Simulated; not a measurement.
## From PBE to G0W0: BiOCl (P4/nmm)

How far does one-shot GW move the PBE gap of BiOCl (P4/nmm)?

Calculated with an electronic-structure code; PBE, then G0W0 on it, plane waves, PAW.

**What was measured.**

- Gap 3.36 eV: optical gap from Kubelka-Munk/Tauc analysis; UV-vis diffuse reflectance; powder (solvothermal hierarchical microspheres made without additive) (“Hydrothermal Crystallization of Bismuth Oxychlorides (BiOCl) Using Different Shape Control Reagents”, 2021, pmc:8123882).

- Gap 3.44 eV: optical gap from Tauc plot; UV-vis diffuse reflectance; powder (hydrothermal powder) (“Synergistic Piezo-Photocatalysis of BiOCl/NaNbO3 Heterojunction Piezoelectric Composite for High-Efficient Organic Pollutant Degradation”, 2022, pmc:8839476).

This is a report of a sequence of runs, with most program output left out.

## (1) The structure

The structure is tetragonal, space group P4/nmm (No. 129). Conventional cell: a = 3.886 Å, b = 3.886 Å, c = 7.349 Å, α = 90.00°, β = 90.00°, γ = 90.00°. Nearest to Bi lie 4 O at 2.31 Å and 4 Cl at 3.06 Å. Cl has 4 Bi at 3.06 Å nearest. Nearest to O lie 4 Bi at 2.31 Å. Farther neighbours and most contacts between anions are not listed.

The cell and positions come from the Crystallography Open Database and are kept as given unless a step says otherwise. Spin-orbit coupling is left out unless a step names it. The default PAW set here is soft_2. Its files were made with PBE.

## (2) Bands along the symmetry lines

The cheap functional maps the bands first; the places of the edges decide which points the dearer methods must see.

This step: DFT, PBE, plane waves, PAW.

input.yaml reads:

```yaml
crystal:
  lattice:
    - [3.88551, 0.0, 0.0]
    - [0.0, 3.88551, 0.0]
    - [0.0, 0.0, 7.3489]
  atoms:
    - { symbol: Bi, position: [0.5, 0.0, 0.32904] }
    - { symbol: Bi, position: [0.0, 0.5, 0.67096] }
    - { symbol: Cl, position: [0.0, 0.5, 0.1472] }
    - { symbol: Cl, position: [0.5, 0.0, 0.8528] }
    - { symbol: O, position: [0.0, 0.0, 0.5] }
    - { symbol: O, position: [0.5, 0.5, 0.5] }
kpoints:
  mp_grid: { grid: [6, 6, 4] }
  band_path:
    path:
      - [[0.0, 0.0, 0.0], [0.0, 0.5, 0.0], [0.5, 0.5, 0.0], [0.0, 0.0, 0.0], [0.0, 0.0, 0.5], [0.0, 0.5, 0.5], [0.5, 0.5, 0.5], [0.0, 0.0, 0.5]]
      - [[0.0, 0.5, 0.0], [0.0, 0.5, 0.5]]
      - [[0.5, 0.5, 0.0], [0.5, 0.5, 0.5]]
    npoints: 10
hamiltonian:
  xc: pbe
scf:
  occupations: { method: fermi_dirac, width: 0.02 }
  n_extra_bands: 6
output:
  forces: true
  stress: true
  eigenvalues: true
  write_density: true
  write_potential: true
  elf: true
  volumetric_format: npy
```

Run with:

```
$ dft run input.yaml --threads 3 --pin off --max-ram 64512MiB --backend cuda --events-out ev --progress --plain --runs-dir out --devices 1 --max-vram 24GiB  # rebuilt from the run's record
```

Elapsed: 3 s, on 1 × NVIDIA H100 80GB HBM3 (shared by 3 runs) with 3 threads of AMD EPYC 7R13 (Zen 3), shared host; peak memory 1.1 GiB.

Numbers from this step:

```
pressure             : 4.166 GPa
filled bands         : 28
gap                  : 2.631 eV
valence top at       : k = (0.000, 0.400, 0.500)
conduction bottom at : Z
least direct gap     : 3.021 eV
```

The gap is indirect, with the least direct gap 0.39 eV higher. The pressure of 4 GPa says that this functional would expand the cell; it is kept.

Electronic bands along the path, in eV, zero at the top of the highest nominally filled band:

| point | band 25 | band 26 | band 27 | band 28 | band 29 | band 30 | band 31 | band 32 |
| --- | --- | --- | --- | --- | --- | --- | --- | --- |
| Γ | -1.08 | -1.08 | -0.99 | -0.75 | 3.12 | 3.82 | 5.37 | 5.37 |
| halfway | -1.07 | -0.57 | -0.37 | -0.32 | 4.37 | 4.73 | 4.85 | 5.07 |
| X | -0.94 | -0.94 | -0.09 | -0.09 | 4.63 | 4.63 | 5.26 | 5.26 |
| halfway | -1.07 | -1.07 | -0.71 | -0.71 | 4.59 | 4.59 | 5.47 | 5.47 |
| M | -0.74 | -0.74 | -0.66 | -0.66 | 4.13 | 4.13 | 5.89 | 5.89 |
| halfway | -0.86 | -0.67 | -0.53 | -0.39 | 3.99 | 5.09 | 5.24 | 5.55 |
| Γ | -1.08 | -1.08 | -0.99 | -0.75 | 3.12 | 3.82 | 5.37 | 5.37 |
| halfway | -0.94 | -0.94 | -0.75 | -0.53 | 2.87 | 3.45 | 5.38 | 5.38 |
| Z | -0.82 | -0.82 | -0.41 | -0.39 | 2.63 | 3.05 | 5.39 | 5.39 |
| halfway | -0.87 | -0.84 | -0.59 | -0.16 | 4.09 | 4.39 | 5.21 | 5.32 |
| R | -0.73 | -0.73 | -0.09 | -0.09 | 4.43 | 4.43 | 5.34 | 5.34 |
| halfway | -0.95 | -0.95 | -0.68 | -0.68 | 4.12 | 4.12 | 5.83 | 5.83 |
| A | -1.43 | -1.43 | -0.66 | -0.66 | 4.51 | 4.51 | 6.10 | 6.10 |
| halfway | -0.93 | -0.81 | -0.62 | -0.36 | 3.51 | 4.88 | 5.36 | 5.58 |
| Z | -0.82 | -0.82 | -0.41 | -0.39 | 2.63 | 3.05 | 5.39 | 5.39 |
| jump to X | -0.94 | -0.94 | -0.09 | -0.09 | 4.63 | 4.63 | 5.26 | 5.26 |
| halfway | -0.82 | -0.82 | -0.09 | -0.09 | 4.53 | 4.53 | 5.30 | 5.30 |
| R | -0.73 | -0.73 | -0.09 | -0.09 | 4.43 | 4.43 | 5.34 | 5.34 |
| jump to M | -0.74 | -0.74 | -0.66 | -0.66 | 4.13 | 4.13 | 5.89 | 5.89 |
| halfway | -1.05 | -1.05 | -0.66 | -0.66 | 4.32 | 4.32 | 6.00 | 6.00 |
| A | -1.43 | -1.43 | -0.66 | -0.66 | 4.51 | 4.51 | 6.10 | 6.10 |

Valence density in the ac plane at fractional y = 0.000, with atoms of Bi and Cl and O within 0.2 Å of it. It is the smooth field of the valence electrons, not physical close to the nuclei.

Values in e/Å³, 24 rows by 14 columns, each cell a mean:
```
0.0 0.0 0.1 0.1 0.3 0.6 0.9 1.0 0.9 0.5 0.3 0.1 0.0 0.0
0.0 0.0 0.1 0.3 0.6 1.3 1.6 1.7 1.6 1.0 0.5 0.2 0.1 0.0
0.0 0.1 0.1 0.4 1.0 1.7 1.2 0.7 1.4 1.5 0.8 0.3 0.1 0.0
0.0 0.1 0.2 0.4 1.1 1.7 0.9 0.3 1.2 1.6 0.8 0.3 0.1 0.1
0.0 0.1 0.1 0.4 0.8 1.5 1.6 1.5 1.7 1.3 0.7 0.3 0.1 0.1
0.0 0.1 0.1 0.2 0.5 0.9 1.2 1.4 1.2 0.8 0.4 0.2 0.1 0.1
0.1 0.1 0.1 0.1 0.2 0.4 0.5 0.6 0.5 0.3 0.2 0.1 0.1 0.1
0.1 0.1 0.1 0.1 0.1 0.1 0.2 0.2 0.2 0.1 0.1 0.1 0.1 0.1
0.4 0.3 0.2 0.1 0.1 0.1 0.1 0.1 0.1 0.1 0.1 0.1 0.2 0.3
1.6 1.1 0.5 0.2 0.1 0.1 0.0 0.0 0.0 0.1 0.1 0.3 0.7 1.3
4.6 3.2 1.2 0.4 0.2 0.1 0.1 0.1 0.1 0.1 0.2 0.6 1.7 3.6
7.2 5.3 2.0 0.6 0.3 0.2 0.2 0.2 0.2 0.2 0.3 0.9 2.9 6.0
6.1 4.4 1.7 0.6 0.4 0.4 0.5 0.6 0.5 0.4 0.4 0.8 2.5 5.0
2.3 1.6 0.8 0.5 0.6 1.4 2.4 2.8 2.2 1.1 0.5 0.6 1.0 1.8
0.7 0.5 0.4 0.5 1.2 3.3 5.1 5.8 4.7 2.5 0.9 0.4 0.4 0.6
0.2 0.2 0.2 0.5 1.8 4.7 6.9 7.7 6.4 3.7 1.3 0.4 0.2 0.2
0.1 0.1 0.2 0.5 1.6 4.3 6.2 7.0 5.8 3.3 1.1 0.4 0.1 0.1
0.1 0.1 0.1 0.3 0.9 2.4 3.9 4.4 3.6 1.8 0.7 0.3 0.1 0.1
0.0 0.1 0.1 0.2 0.4 0.9 1.4 1.6 1.3 0.7 0.3 0.1 0.1 0.1
0.0 0.0 0.1 0.1 0.2 0.3 0.4 0.4 0.4 0.2 0.1 0.1 0.1 0.0
0.0 0.0 0.0 0.0 0.1 0.1 0.1 0.1 0.1 0.1 0.1 0.0 0.0 0.0
0.0 0.0 0.0 0.0 0.0 0.1 0.1 0.1 0.1 0.1 0.0 0.0 0.0 0.0
0.0 0.0 0.0 0.0 0.1 0.1 0.1 0.1 0.1 0.1 0.1 0.0 0.0 0.0
0.0 0.0 0.0 0.1 0.1 0.2 0.3 0.3 0.3 0.2 0.1 0.1 0.0 0.0
```
Columns run along a (3.9 Å), rows up along c (7.3 Å). Atoms in or near the plane, at fractional coordinates: Bi at (0.50, 0.33), Cl at (0.50, 0.85), O at (0.00, 0.50).

Electrostatic potential energy in the ac plane at fractional y = 0.000, with atoms of Bi and Cl and O within 0.2 Å of it. With pseudopotentials it is smooth inside the atoms' cores, unlike the true potential.

Ten even steps from '0' (-72 eV) to '9' (14 eV), each cell a mean:
```
99999887899999
99998654579999
99997433358999
99997432358999
99998543468999
99999866789999
99999999999999
99999999999999
99999999999999
78999999999998
45899999999975
24699988899853
34798877789864
67887532468887
99986200037899
99974000016899
99985100026899
99986310147899
99998755678999
99999888889999
99999999999999
99999999999999
99999999999999
99999999999999
```
Columns run along a (3.9 Å; values clipped at the 3rd and 97th percentile), rows up along c (7.3 Å). Atoms in or near the plane, at fractional coordinates: Bi at (0.50, 0.33), Cl at (0.50, 0.85), O at (0.00, 0.50).

## (3) One-shot GW

Now the one-shot GW correction: screening in the RPA, then the self-energy of the levels asked for.

This step: G0W0 on PBE, plane waves, PAW.

input.yaml, the sections that differ from step 2:

```yaml
kpoints:
  mp_grid: { grid: [4, 4, 2] }
scf:
  occupations: { method: fixed }
gw:
  n_empty_bands: 712
  ecut_chi: 200.0
  qp_bands: [v2, c2]
  qp_kpoints: band_edges
  screening: { model: contour_deformation }
# crystal, hamiltonian: as in step 2
# output: removed
```

Wall time 17 s (1 × NVIDIA H100 80GB HBM3 (shared by 3 runs) with 3 threads); peak memory 2.4 GiB; 33 s of CPU time.

Numbers from this step:

```yaml
bands_summed: 740
rpa_eps_infinity_on_this_mesh_eigenvalues: 4.965, 6.246, 6.246
plane_waves_in_the_screening_matrix: 741
q_points_in_the_mesh: 32
g0w0_gap_on_the_mesh: 3.737 eV
k_of_the_valence_top: 0, 0.25, -0.5
k_of_the_conduction_bottom: 0, 0, -0.5
starting_gap_on_the_mesh: 2.718 eV
z_at_the_valence_top: 0.7533
z_at_the_conduction_bottom: 0.8139
least_direct_g0w0_gap_on_the_computed_points: 3.898 eV
```

The gap on the mesh goes from 2.72 eV to 3.74 eV, a correction of +1.02 eV, though a band edge has moved to another state. The start differs from the 2.63 eV found before because this mesh misses an edge.

Limits: finite bands, cutoff and mesh; no spin-orbit coupling; coarse k mesh. v1 is the top filled band, c1 the lowest empty one. Levels before and after the correction, in eV, zero at the valence-band top of each column:

|  | conduction bottom | valence top |
| --- | --- | --- |
| Kohn-Sham | 2.72 | 0.00 |
| G0W0 | 3.74 | 0.00 |

|  | level | occupation | energy (eV) |
| --- | --- | --- | --- |
| Kohn-Sham | (0 0 -0.5) v2 | 2 | -0.325 |
| Kohn-Sham | (0 0 -0.5) v1 | 2 | -0.301 |
| Kohn-Sham | (0 0 -0.5) c1 | 0 | 2.718 |
| Kohn-Sham | (0 0 -0.5) c2 | 0 | 3.132 |
| Kohn-Sham | (0 0.25 -0.5) v2 | 2 | -0.505 |
| Kohn-Sham | (0 0.25 -0.5) v1 | 2 | -0.071 |
| Kohn-Sham | (0 0.25 -0.5) c1 | 0 | 4.176 |
| Kohn-Sham | (0 0.25 -0.5) c2 | 0 | 4.474 |
| G0W0 | (0 0 -0.5) v2 | 2 | -0.584 |
| G0W0 | (0 0 -0.5) v1 | 2 | -0.161 |
| G0W0 | (0 0 -0.5) c1 | 0 | 3.737 |
| G0W0 | (0 0 -0.5) c2 | 0 | 4.138 |
| G0W0 | (0 0.25 -0.5) v2 | 2 | -0.669 |
| G0W0 | (0 0.25 -0.5) v1 | 2 | 0.000 |
| G0W0 | (0 0.25 -0.5) c1 | 0 | 5.354 |
| G0W0 | (0 0.25 -0.5) c2 | 0 | 5.623 |

Mean over the mesh in bins of 0.25 1/Å. Static inverse dielectric function, diagonal against length of q+G:

| length of q+G (Å⁻¹) | static inverse dielectric function, diagonal |
| --- | --- |
| 0.53 | 0.238 |
| 0.76 | 0.293 |
| 1.27 | 0.433 |
| 1.51 | 0.497 |
| 1.77 | 0.558 |
| 2.02 | 0.617 |
| 2.50 | 0.712 |
| 2.75 | 0.755 |
| 3.00 | 0.789 |
| 3.51 | 0.846 |
| 3.75 | 0.867 |
| 4.00 | 0.886 |
| 4.25 | 0.902 |
| 4.76 | 0.929 |
| 5.00 | 0.938 |
| 5.25 | 0.947 |
| 5.75 | 0.962 |
| 6.01 | 0.968 |
| 6.25 | 0.973 |
| 6.50 | 0.977 |
| 7.00 | 0.984 |
| 7.19 | 0.987 |

The parts of the quasiparticle energy at the two band edges (eV; QP = start + Σx + Σc − Vxc):

| run | edge | start | Σx | Σc | Vxc | Z | QP |
| --- | --- | --- | --- | --- | --- | --- | --- |
| G0W0 | valence top | 7.78 | -22.96 | 2.71 | -19.49 | 0.75 | 7.03 |
| G0W0 | conduction bottom | 10.57 | -9.79 | -3.68 | -13.66 | 0.81 | 10.77 |

 Where G0W0 reorders the edges (G0W0), the two states listed lie further apart at the start than the starting gap.

## (4) Spin-orbit coupling

Spin-orbit coupling can split or shift the edges; a non-collinear run measures by how much.

This step: DFT, PBE with spin-orbit coupling, plane waves, PAW.

input.yaml, the sections that differ from step 3:

```yaml
kpoints:
  mp_grid: { grid: [6, 6, 4] }
  band_path:
    path:
      - [0.0, 0.0, 0.0]
      - [0.0, 0.5, 0.0]
      - [0.5, 0.5, 0.0]
      - [0.0, 0.0, 0.5]
      - [0.0, 0.5, 0.5]
      - [0.5, 0.5, 0.5]
      - [0.0, 0.4, 0.5]
    npoints: 1
scf:
  occupations: { method: fixed }
  n_extra_bands: 12
magnetization:
  noncollinear: true
  spin_orbit: true
output:
  forces: true
  stress: true
  eigenvalues: true
  write_density: true
  write_potential: true
  elf: true
  volumetric_format: npy
# crystal, hamiltonian: as in step 3
# gw: removed
```

Run time: 3 s. Hardware: 1 × NVIDIA H100 80GB HBM3 (shared by 3 runs) with 3 threads; peak memory 1.2 GiB.

This step gave:

```yaml
pressure: 4.544 GPa
gap: 2.322 eV
valence_top_at: k = (0.000, 0.400, 0.500)
conduction_bottom_at: Z
least_direct_gap: 2.709 eV
```

The gap stands −0.31 eV against PBE.

With spin-orbit coupling the PBE gap goes from 2.631 eV to 2.322 eV, a change of −0.309 eV, read at the same corners and edge points and on the mesh. G0W0 puts an edge on another state, which the coupling shifts by another amount, so no sum is formed.

## (5) What came out

```json
{
 "PBE gap": "2.63 eV, indirect",
 "G0W0 gap on the mesh": "3.74 eV, from k = (0.000, 0.250, -0.500) to k = (0.000, 0.000, -0.500)",
 "GW settings": "4×4×2 mesh, 712 empty bands, screening to 200 eV",
 "known limits": "not at the basis limit; no spin-orbit coupling; coarse k mesh"
}
```

**Reading.** The correction moves the gap on the mesh from 2.72 eV to 3.74 eV (+1.02 eV). The two states that bound the G0W0 gap shift by −0.76 and +0.19 eV on the run's own scale. G0W0 reorders the edges: its gap runs from (0.000, 0.250, -0.500) to (0.000, 0.000, -0.500), states that lie 2.79 eV apart in PBE. Like for like they move by +0.95 eV; the correction varies over the zone, so a rigid shift is only rough here. Z is 0.75 and 0.81 at the edges, as usual for well-defined quasiparticles. The GW step took 17 s, about 5.6 times the 3 s of the PBE step. The run is at finite bands, cutoff and mesh; with a second rung (279 bands and 100 eV gave 3.52 eV, 740 bands and 200 eV 3.74 eV), a line in one over the bands estimates the limit at 3.87 eV on this mesh. Against experiment, by G0W0@PBE: the gap of 3.74 eV lies +0.38 eV from the measured 3.36 eV (optical, 2021); the gap of 3.74 eV lies +0.30 eV from the measured 3.44 eV (optical, 2022). An exciton line or allowed optical edge lies below the quasiparticle gap by the binding energy; a forbidden edge can push the onset above it. The step to the limit would move the fundamental gap by +0.13 eV. The calculation has static nuclei and no excitons; a measured gap holds zero-point and thermal motion, which mostly lowers it. With atoms this heavy the missing spin-orbit coupling can matter too. The 4×4×2 mesh is coarse for this cell (its supercell is 15 Å along the shortest edge). The RPA ε∞ on it, from the PBE start, is 4.97 and 6.25; such meshes misread the long-range screening, most where the gap is narrow. Where an edge is built on 6p states of lead, bismuth or thallium, scalar-relativistic gaps usually stand too wide, by a few tenths to over one eV.

[Paths, hosts, dates, memory and timing lines, banners, echoed tables and standing remarks are left out of the program output.]

[Logs are printed without paths, hosts, clocks, repeated set-up lines and the standing remarks that a program may print on its own settings, such as how far it seeks lower states.]

[Runs of the session that timed out or met a known fault of the program may be left out.]

[Cells called generated may have been cut or substituted from an entry of the Crystallography Open Database or the Materials Project.]

[Hosts, paths, dates, database ids (printed as entryN), source tags and the programs' standing remarks are cut or masked in the printed files.]
